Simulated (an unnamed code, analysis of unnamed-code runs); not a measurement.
Entries from a set of simulations; values are calculated unless marked as measured. Some values are withheld and marked by numbers in brackets.

**Spin states of V_Na in NaF (Fm-3m)**

The cell holds 53 atoms: 26 Na and 27 F. Cell: a = 9.817 Å, b = 9.817 Å, c = 9.817 Å, α = 60.0°, β = 60.0°, γ = 60.0°. It derives from NaF (space group Fm-3m). Nearest the centre at fractional (0.667, 0.667, 0.333): F28 at 2.46 Å, F34 at 2.46 Å, F46 at 2.46 Å, F32 at 2.46 Å, F44 at 2.46 Å, F50 at 2.47 Å, Na35 at 3.22 Å, Na47 at 3.22 Å.

- method: plane-wave PAW DFT, PBEsol; single point of a defect supercell from a chosen pattern of moments, total moment held; PAW set soft_1 (and 1 further level or step)
- program: the unnamed code and analysis of the unnamed code runs 0.2.0
- settings of one run: cutoff 420 eV, 1×1×1 k-mesh, smearing width 0.01 eV, host energy dense -1139.46 eV/atom, host miss at planned k 0.00313486 eV/atom, planned k 1x1x1 Gamma-centred, pattern (1, 1, 1, 0), neighbours (27, 33, 45, 31), PAW set soft 1, cell from the host's, relaxed in a run of its own
- cost: 6 runs, 2.7 min in all on 4 threads of Arm Neoverse V1, shared host (the runs of this entry)
- notes: The run is spin-polarised, with a total moment of 3.00 μB a cell (absolute 3.00). One k-point samples the zone, so gaps and level spacings can miss the band edges. Limits: sampling at the zone centre alone can move energies of charged and open-shell states by tenths of an eV or more in cells of this size; PBEsol makes the gap too small and tends to spread out bound carriers.
- lowest total moment (PBEsol): [1]
- next total moment (PBEsol): 3 μB, 6.266 eV higher

**Question.** What are the withheld values?

[1] lowest total moment (PBEsol) (Na26F27 (V_Na)): 1 μB. Under PBEsol the 6 starts end in 2 distinct energies; a total of 1 μB lies lowest, 6.266 eV under 3 μB.

[Hosts, paths, dates, database ids (printed as entryN), source tags and the programs' standing remarks are cut or masked in the printed files.]
